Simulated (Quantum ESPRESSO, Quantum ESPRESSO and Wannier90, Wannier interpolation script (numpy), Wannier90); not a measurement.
**Fe4N: cost and accuracy of the Hall conductivities**

Cheaper and tighter settings are run for Fe4N. Which results move, and what do they cost?

Program: Quantum ESPRESSO and Wannier90. Level of theory: PBE, plane waves, spinors with spin–orbit coupling; Wannier interpolation. Results are calculated unless marked as measured.

This is a report of a sequence of runs, with most program output left out.

## (1) Starting point

It takes space group Pm-3m (No. 221, cubic). The conventional cell has a = 3.674 Å, b = 3.674 Å, c = 3.674 Å, α = 90.00°, β = 90.00°, γ = 90.00°. Fe has 2 N at 1.84 Å nearest. Nearest to Fe lie 12 Fe at 2.60 Å. Nearest to N lie 6 Fe at 1.84 Å. Farther neighbours and most contacts between anions are not listed.

As a file:

```cif
data_structure
_symmetry_space_group_name_H-M 'P 1'
_symmetry_Int_Tables_number 1
_cell_length_a 3.6737
_cell_length_b 3.6737
_cell_length_c 3.6737
_cell_angle_alpha 90.000
_cell_angle_beta 90.000
_cell_angle_gamma 90.000
_cell_volume 49.58
loop_
_atom_site_label
_atom_site_type_symbol
_atom_site_fract_x
_atom_site_fract_y
_atom_site_fract_z
_atom_site_occupancy
Fe1 Fe 0.00000 0.50000 0.50000 1
Fe2 Fe 0.50000 0.50000 0.00000 1
Fe3 Fe 0.50000 0.00000 0.50000 1
Fe4 Fe 0.00000 0.00000 0.00000 1
N5 N 0.50000 0.50000 0.50000 1
```

The cell is taken from the Materials Project. The cell comes from a database of computed structures and need not be a phase that has been made.

## (2) SCF on spinors, Quantum ESPRESSO

Anomalous and spin Hall currents need spin–orbit coupling here, so the states are spinors from the start. The run fixes the density and the energy scale for the windows of the Wannier step. With the coupling on, the direction of the moments lowers the symmetry and decides which components may be finite.

Starting order: parallel moments, majority spin along (0.00, 0.00, 1.00).

scf.in

```
&control
  calculation = 'scf', prefix = 'w', outdir = './tmp', pseudo_dir = './pseudo'
/
&system
  ibrav = 0, nat = 5, ntyp = 2
  ecutwfc = 68
  occupations = 'smearing', smearing = 'fd', degauss = 0.003675
  nbnd = 115
  noncolin = .true., lspinorb = .true.
  starting_magnetization(1) = 0.262, angle1(1) = 0.0000, angle2(1) = 0.0000
/
&electrons
  conv_thr = 1e-09, mixing_beta = 0.4, mixing_mode = 'plain', electron_maxstep = 100
/
CELL_PARAMETERS angstrom
 3.67367300 0.00000000 0.00000000
 0.00000000 3.67367300 0.00000000
 0.00000000 0.00000000 3.67367300
ATOMIC_SPECIES
 Fe 1.0 Fe.upf
 N 1.0 N.upf
ATOMIC_POSITIONS crystal
 Fe 0.00000000 0.50000000 0.50000000
 Fe 0.50000000 0.50000000 0.00000000
 Fe 0.50000000 0.00000000 0.50000000
 Fe 0.00000000 0.00000000 0.00000000
 N 0.50000000 0.50000000 0.50000000
K_POINTS automatic
 5 5 5 0 0 0
```

Command:

```bash
> OMP_NUM_THREADS=1 mpirun -n 4 pw.x -nk 4 -in scf.in > scf.out
```

Wall time 1.9 min (4 MPI ranks of Arm Neoverse V2, shared host).

Numbers from this step:

```
Fermi energy           : 19.14 eV
magnetization          : 0, 0, 9.05 μB
absolute magnetization : 9.45 μB
```

The run ends ferromagnetic, in the typed pattern.

## (3) States on the Wannier mesh

This interface needs every point of a uniform mesh, without symmetry, and many empty states for the outer window.

nscf.in

```
&control
  calculation = 'nscf', prefix = 'w', outdir = './tmp', pseudo_dir = './pseudo', verbosity = 'low'
/
&system
  ibrav = 0, nat = 5, ntyp = 2
  ecutwfc = 68
  occupations = 'smearing', smearing = 'fd', degauss = 0.003675
  nbnd = 194
  noncolin = .true., lspinorb = .true.
  starting_magnetization(1) = 0.262, angle1(1) = 0.0000, angle2(1) = 0.0000
  nosym = .true., noinv = .true.
/
&electrons
  conv_thr = 1e-09, mixing_beta = 0.4, mixing_mode = 'plain', electron_maxstep = 100, diago_full_acc = .true.
/
CELL_PARAMETERS angstrom
 3.67367300 0.00000000 0.00000000
 0.00000000 3.67367300 0.00000000
 0.00000000 0.00000000 3.67367300
ATOMIC_SPECIES
 Fe 1.0 Fe.upf
 N 1.0 N.upf
ATOMIC_POSITIONS crystal
 Fe 0.00000000 0.50000000 0.50000000
 Fe 0.50000000 0.50000000 0.00000000
 Fe 0.50000000 0.00000000 0.50000000
 Fe 0.00000000 0.00000000 0.00000000
 N 0.50000000 0.50000000 0.50000000
K_POINTS crystal
27
 0.0000000000 0.0000000000 0.0000000000 0.03703704
 0.0000000000 0.0000000000 0.3333333333 0.03703704
 0.0000000000 0.0000000000 0.6666666667 0.03703704
 ... (the rest of the uniform mesh)
```

Command:

```bash
> OMP_NUM_THREADS=1 mpirun -n 4 pw.x -nk 4 -in nscf.in > nscf.out
```

Wall time 2.8 min (4 MPI ranks); 11 min of CPU time.

## (4) The interface to Wannier90

Overlaps between neighbouring points give spreads and the position operator; the spin matrices serve the spin current.

pw2wan.in

```
&inputpp
  outdir = './tmp', prefix = 'w', seedname = 'w'
  write_mmn = .true., write_amn = .true., write_spn = .true., spn_formatted = .true.
/
```

Command:

```bash
> OMP_NUM_THREADS=1 mpirun -n 4 pw2wannier90.x -in pw2wan.in > pw2wannier90.out
```

The job ended after 28 s (4 MPI ranks; 1.9 min of CPU time).

## (5) Wannier90

Wannier90 first disentangles the subspace, then fixes the gauge.

w.win

```
num_wann = 80
num_bands = 162
exclude_bands = 1-32
dis_win_max = 71.97
dis_froz_max = 21.14
dis_num_iter = 200
dis_conv_tol = 1e-7
dis_mix_ratio = 0.8
num_iter = 200
conv_tol = 1e-6
conv_window = 4
num_print_cycles = 50
guiding_centres = true
spinors = true
spn_formatted = true
write_u_matrices = true
begin projections
f=0.000000,0.500000,0.500000:s;p;d
f=0.500000,0.500000,0.000000:s;p;d
f=0.500000,0.000000,0.500000:s;p;d
f=0.000000,0.000000,0.000000:s;p;d
f=0.500000,0.500000,0.500000:s;p
end projections
begin unit_cell_cart
ang
 3.67367300 0.00000000 0.00000000
 0.00000000 3.67367300 0.00000000
 0.00000000 0.00000000 3.67367300
end unit_cell_cart
begin atoms_frac
Fe 0.00000000 0.50000000 0.50000000
Fe 0.50000000 0.50000000 0.00000000
Fe 0.50000000 0.00000000 0.50000000
Fe 0.00000000 0.00000000 0.00000000
N 0.50000000 0.50000000 0.50000000
end atoms_frac
mp_grid = 3 3 3
begin kpoints
 0.0000000000 0.0000000000 0.0000000000
 0.0000000000 0.0000000000 0.3333333333
 0.0000000000 0.0000000000 0.6666666667
 ... (the rest of the uniform mesh)
end kpoints
```

Command:

```bash
> OMP_NUM_THREADS=1 mpirun -n 4 wannier90.x w > wannier90.out
```

Read from the output:

```yaml
gauge_invariant_spread: 39.40 Å²
diagonal_spread: 6.08e-4 Å²
off_diagonal_spread: 10.67 Å²
total_spread: 50.07 Å²
```

Interpolated by postw90 (geninterp) along a path through the zone, the model misses the run's bands near the Fermi energy by 24 meV r.m.s. (351 meV at most).

## (6) Berry-phase sums

Now the model is summed over the zone. Several meshes show the convergence; the finer ones use the symmetry of the state to skip equivalent points.

A script takes Wannier90's subspace and gauge as they are, with no iterations of its own, and reads the exact spin matrices. Pairs of states closer than 0.02 eV are damped in the spin and orbital sums (the key broadening serves the optics alone). Meshes are rounded to multiples of the Wannier mesh, and the results are averaged over the point group, which imposes its zeros and equalities. Vectors are given as (σ_yz, σ_zx, σ_xy). The axis is that of the majority spin, which the programs print as a positive magnetization (up less down electrons); the magnetic moment of electrons points against their spin, so papers that count along it give the other sign.

berry.in

```
seed = w
model = wannier90
reduce_mesh = true
fermi_energy = 19.13625
temperature = 300
threads = 4
electrons = 37
moments = 0.000 0.000 1.894  -0.000 0.000 1.894  0.000 -0.000 1.894  -0.000 -0.000 2.673  -0.000 0.000 0.035
meshes = 18 18 18  39 39 39  57 57 57
outer_window = 0.51 71.97
frozen_window = 0.51 21.14
broadening = 0.2
plane = -0.5 -0.5 -0.0  1 0 0  0 1 0
plane_points = 61
node_window = 0.2
node_mesh = 10
```

Command:

```bash
> python berry.py berry.in
```

The job ended after 3.7 min (4 threads; peak memory 0.94 GiB).

The model follows the run's bands within 1.5 eV of the Fermi energy to 24 meV r.m.s. and 351 meV at worst, inside the 50 and 400 meV that were set as limits.

On the meshes from coarse to fine the Hall conductivity along the spin axis at 300 K reads -1359, -1430 and -1379 S/cm. The last step changes it by about 4 %.

On the meshes from coarse to fine the spin Hall component z:xy at 300 K reads 57, 23 and 38 (hbar/e) S/cm. The last step changes it by about 38 %, so the sum is not converged.

T = 300 K, mesh [57, 57, 57]. Anomalous Hall conductivity, xy against shift of the Fermi energy, zero at the neutral filling:

```tsv
shift of the Fermi energy (eV)	anomalous Hall conductivity, xy (S/cm)
-1.50	-626
-1.40	-991
-1.30	-503
-1.20	-119
-1.10	-270
-1.00	-233
-0.90	-624
-0.80	-749
-0.65	-622
-0.55	-248
-0.45	-269
-0.35	-258
-0.25	-710
-0.15	-1306
-0.05	-1256
0.00	-1379
0.05	-1561
0.15	-1013
0.25	-762
0.35	-554
0.45	-622
0.55	-885
0.65	-1428
0.80	-757
0.90	-572
1.00	-199
1.10	-157
1.20	-483
1.30	-893
1.40	-436
1.50	55.6
```

T = 300 K, mesh [57, 57, 57]. The spin Hall conductivity, z:xy by shift of the Fermi energy, zero at the neutral filling:

```tsv
shift of the Fermi energy (eV)	spin Hall conductivity, z:xy ((hbar/e) S/cm)
-1.50	-222
-1.35	-309
-1.20	-48.5
-1.05	133
-0.95	374
-0.80	146
-0.65	-29
-0.50	-74.4
-0.35	-29.4
-0.20	-239
-0.05	-47.7
0.00	37.6
0.05	69.1
0.20	-142
0.35	-179
0.50	-108
0.65	6.4
0.80	-238
0.95	-136
1.05	-22.6
1.20	-85.5
1.35	-173
1.50	166
```

## (7) SCF on spinors, Quantum ESPRESSO

The chain is run anew with the cutoff, the self-consistent mesh, the Wannier mesh and the top of the frozen window raised together, so their effects aren't told apart.

Starting order: parallel moments, majority spin along (0.00, 0.00, 1.00).

scf.in: that of step 2 with these lines changed.

```diff
@@ -5,3 +5,3 @@
   ibrav = 0, nat = 5, ntyp = 2
-  ecutwfc = 68
+  ecutwfc = 77
   occupations = 'smearing', smearing = 'fd', degauss = 0.003675
@@ -28,2 +28,2 @@
 K_POINTS automatic
- 5 5 5 0 0 0
+ 6 6 6 0 0 0
```

Command:

```bash
> OMP_NUM_THREADS=1 mpirun -n 4 pw.x -nk 4 -in scf.in > scf.out
```

It took 4.2 min on 4 MPI ranks; 17 min of CPU time.

Read from the output:

```yaml
fermi_energy: 19.11 eV
magnetization: 0, 0, 9.3 μB
absolute_magnetization: 9.68 μB
```

The run ends ferromagnetic, in the typed pattern.

Against the run before, the free energy moves by -311 meV an atom.

## (8) Wannier90

Wannier90 is run for this member, with up to 200 localisation steps.

w.win: that of step 5 with these lines changed.

```diff
@@ -3,4 +3,4 @@
 exclude_bands = 1-32
-dis_win_max = 71.97
-dis_froz_max = 21.14
+dis_win_max = 71.98
+dis_froz_max = 22.11
 dis_num_iter = 200
@@ -36,7 +36,7 @@
 end atoms_frac
-mp_grid = 3 3 3
+mp_grid = 4 4 4
 begin kpoints
  0.0000000000 0.0000000000 0.0000000000
- 0.0000000000 0.0000000000 0.3333333333
- 0.0000000000 0.0000000000 0.6666666667
+ 0.0000000000 0.0000000000 0.2500000000
+ 0.0000000000 0.0000000000 0.5000000000
  ... (the rest of the uniform mesh)
```

Command:

```bash
> OMP_NUM_THREADS=1 mpirun -n 4 wannier90.x w > wannier90.out
```

This step gave:

```
gauge-invariant spread : 41.09 Å²
diagonal spread        : 0.002043 Å²
off-diagonal spread    : 12.23 Å²
total spread           : 53.33 Å²
```

Interpolated by postw90 (geninterp) along a path through the zone, the model misses the run's bands near the Fermi energy by 6.9 meV r.m.s. (88 meV at most).

## (9) Interpolation on dense meshes

The same sums are made on Wannier90's model.

berry.in

```
seed = w
model = wannier90
reduce_mesh = true
fermi_energy = 19.10597
temperature = 300
threads = 4
electrons = 37
moments = -0.000 0.000 1.967  0.000 0.000 1.967  -0.000 0.000 1.967  -0.000 -0.000 2.667  -0.000 -0.000 0.034
meshes = 16 16 16  40 40 40  56 56 56
outer_window = 0.5 71.98
frozen_window = 0.5 22.11
broadening = 0.2
plane = -0.5 -0.5 -0.0  1 0 0  0 1 0
plane_points = 61
node_window = 0.2
node_mesh = 10
```

Command:

```bash
> python berry.py berry.in
```

The job ended after 4.1 min (4 threads; peak memory 1.1 GiB; 12 min of CPU time).

The model follows the run's bands within 1.5 eV of the Fermi energy to 6.9 meV r.m.s. and 88 meV at worst, inside the 50 and 400 meV that were set as limits.

On the meshes from coarse to fine the Hall conductivity along the spin axis at 300 K reads -1233, -1391 and -1083 S/cm. The last step changes it by about 28 %, so the sum is not converged.

On the meshes from coarse to fine the spin Hall component z:xy at 300 K reads -31, 16 and 12 (hbar/e) S/cm. The value is small, and the last step changes it by about 4.

## (10) SCF on spinors, Quantum ESPRESSO

Starting order: parallel moments, majority spin along (0.00, 0.00, 1.00).

scf.in: that of step 7 with these lines changed.

```diff
@@ -5,3 +5,3 @@
   ibrav = 0, nat = 5, ntyp = 2
-  ecutwfc = 77
+  ecutwfc = 90
   occupations = 'smearing', smearing = 'fd', degauss = 0.003675
@@ -28,2 +28,2 @@
 K_POINTS automatic
- 6 6 6 0 0 0
+ 7 7 7 0 0 0
```

Command:

```bash
> OMP_NUM_THREADS=1 mpirun -n 4 pw.x -nk 4 -in scf.in > scf.out
```

The job ended after 6.3 min (4 MPI ranks).

Numbers from this step:

* Fermi energy: 19.11 eV
* magnetization: 0, 0, 8.97 μB
* absolute magnetization: 9.37 μB

The run ends ferromagnetic, in the typed pattern.

Against the run before, the free energy moves by -37 meV an atom.

## (11) Subspace and localisation

w.win: that of step 8 with these lines changed.

```diff
@@ -3,4 +3,4 @@
 exclude_bands = 1-32
-dis_win_max = 71.98
-dis_froz_max = 22.11
+dis_win_max = 70.78
+dis_froz_max = 23.11
 dis_num_iter = 200
@@ -36,7 +36,7 @@
 end atoms_frac
-mp_grid = 4 4 4
+mp_grid = 5 5 5
 begin kpoints
  0.0000000000 0.0000000000 0.0000000000
- 0.0000000000 0.0000000000 0.2500000000
- 0.0000000000 0.0000000000 0.5000000000
+ 0.0000000000 0.0000000000 0.2000000000
+ 0.0000000000 0.0000000000 0.4000000000
  ... (the rest of the uniform mesh)
```

Command:

```bash
> OMP_NUM_THREADS=1 mpirun -n 4 wannier90.x w > wannier90.out
```

Read from the output:

| Property | Result |
| --- | --- |
| gauge-invariant spread | 42.60 Å² |
| diagonal spread | 7.35e-4 Å² |
| off-diagonal spread | 14.63 Å² |
| total spread | 57.24 Å² |

Interpolated by postw90 (geninterp) along a path through the zone, the model misses the run's bands near the Fermi energy by 4.5 meV r.m.s. (35 meV at most).

## (12) Berry-phase sums

berry.in

```
seed = w
model = wannier90
reduce_mesh = true
fermi_energy = 19.10692
temperature = 300
threads = 4
electrons = 37
moments = -0.000 0.000 1.873  0.000 0.000 1.873  -0.000 -0.000 1.873  -0.000 -0.000 2.674  -0.000 0.000 0.025
meshes = 20 20 20  40 40 40  55 55 55
outer_window = 0.49 70.78
frozen_window = 0.49 23.11
broadening = 0.2
plane = -0.5 -0.5 -0.0  1 0 0  0 1 0
plane_points = 61
node_window = 0.2
node_mesh = 10
```

Command:

```bash
> python berry.py berry.in
```

Elapsed: 7 min, on 4 threads; peak memory 2.4 GiB.

The model follows the run's bands within 1.5 eV of the Fermi energy to 4.5 meV r.m.s. and 35 meV at worst, inside the 50 and 400 meV that were set as limits.

On the meshes from coarse to fine the Hall conductivity along the spin axis at 300 K reads -1276, -1115 and -1374 S/cm. The last step changes it by about 19 %, so the sum is not converged.

On the meshes from coarse to fine the spin Hall component z:xy at 300 K reads 97, 105 and 106 (hbar/e) S/cm. The last step changes it by under 1 %, so at the Fermi energy the sum has settled for this model.

## (13) The runs together

```tsv
run	Hall conductivity along the spin axis (S/cm)	spin Hall conductivity ((hbar/e) S/cm)	miss along the path near the Fermi energy, r.m.s. (eV)
925.2 eV, SCF 5×5×5, Wannier 3×3×3	-1379	38	0.0235
1047.6 eV, SCF 6×6×6, Wannier 4×4×4	-1083	12	0.0069
1224.5 eV, SCF 7×7×7, Wannier 5×5×5	-1374	106	0.0045
```

The runs together. The anomalous Hall conductivity by shift of the Fermi energy, zero at the neutral filling:

```tsv
shift of the Fermi energy (eV)	925.2 eV, SCF 5×5×5, Wannier 3×3×3 (S/cm)	1047.6 eV, SCF 6×6×6, Wannier 4×4×4 (S/cm)	1224.5 eV, SCF 7×7×7, Wannier 5×5×5 (S/cm)
-1.50	-626	-423	-491
-1.40	-991	-1177	-1183
-1.30	-503	-598	-747
-1.20	-119	-124	-129
-1.10	-270	-72.7	-182
-1.00	-233	-280	8.6
-0.90	-624	-513	-321
-0.80	-749	-344	-695
-0.65	-622	-704	-838
-0.55	-248	-374	-349
-0.45	-269	-211	-110
-0.35	-258	-232	16
-0.25	-710	-563	-576
-0.15	-1306	-1455	-1295
-0.05	-1256	-1398	-1284
0.00	-1379	-1083	-1374
0.05	-1561	-801	-1521
0.15	-1013	-745	-1101
0.25	-762	-769	-1022
0.35	-554	-701	-714
0.45	-622	-691	-702
0.55	-885	-777	-878
0.65	-1428	-648	-1074
0.80	-757	-591	-616
0.90	-572	-784	-672
1.00	-199	-444	-288
1.10	-157	-283	287
1.20	-483	-297	-379
1.30	-893	-754	-726
1.40	-436	-741	-457
1.50	55.6	-103	58.1
```

## (14) Summary of results

| Property | Result |
| --- | --- |
| Hall conductivity along the spin axis, 925.2 eV, SCF 5×5×5, Wannier 3×3×3 | -1379 S/cm |
| Hall conductivity along the spin axis, 1047.6 eV, SCF 6×6×6, Wannier 4×4×4 | -1083 S/cm, in doubt |
| Hall conductivity along the spin axis, 1224.5 eV, SCF 7×7×7, Wannier 5×5×5 | -1374 S/cm, in doubt |

**Reading.** From the first to the last of the runs compared the Hall conductivity along the spin axis goes from -1379 to -1374 S/cm; the last two runs differ by about 291, less than the last mesh step of their own sums (308), so at the Fermi energy no effect of these settings is shown. In doubt for 925.2 eV, SCF 5×5×5, Wannier 3×3×3: the spin Hall value (not converged in the mesh; on the coarsest mesh the averaging over the point group removed a part that isn't small against it). In doubt for 1047.6 eV, SCF 6×6×6, Wannier 4×4×4: the Hall value (not converged in the mesh) and the spin Hall value (the coarsest mesh lies far off, so two meshes alone agree; on the coarsest mesh the averaging over the point group removed a part that isn't small against it). In doubt for 1224.5 eV, SCF 7×7×7, Wannier 5×5×5: the Hall value (not converged in the mesh). The spin Hall value goes 38? → 12? → 106 (? marks a value in doubt). The net moment goes 9.05 → 9.30 → 8.97 μB, and the miss along the path 24 → 6.9 → 4.5 meV. Only the intrinsic part is computed; wherever there are carriers, scattering adds side-jump and skew parts of either sign. The typed magnetic state was kept; it was not shown to be the lowest, and a real sample may order otherwise. The cell comes from a database of computed structures and need not be a phase that has been made.

[Logs and program files are shortened in this print: banners, set-up blocks, solver, clock and traceback lines can be left out without a mark of their own.]

[Logs are printed without paths, hosts, clocks, repeated set-up lines and the standing remarks that a program may print on its own settings, such as how far it seeks lower states.]

[Hosts, paths, dates, database ids (printed as entryN), source tags and the programs' standing remarks are cut or masked in the printed files.]

[Where a cell is said to come from a database of computed structures, the database is the Materials Project.]

[Lattice constants of own cells that a recipe calls measured were typed without a cited source.]

[This study's Quantum ESPRESSO runs used version 7.5.]
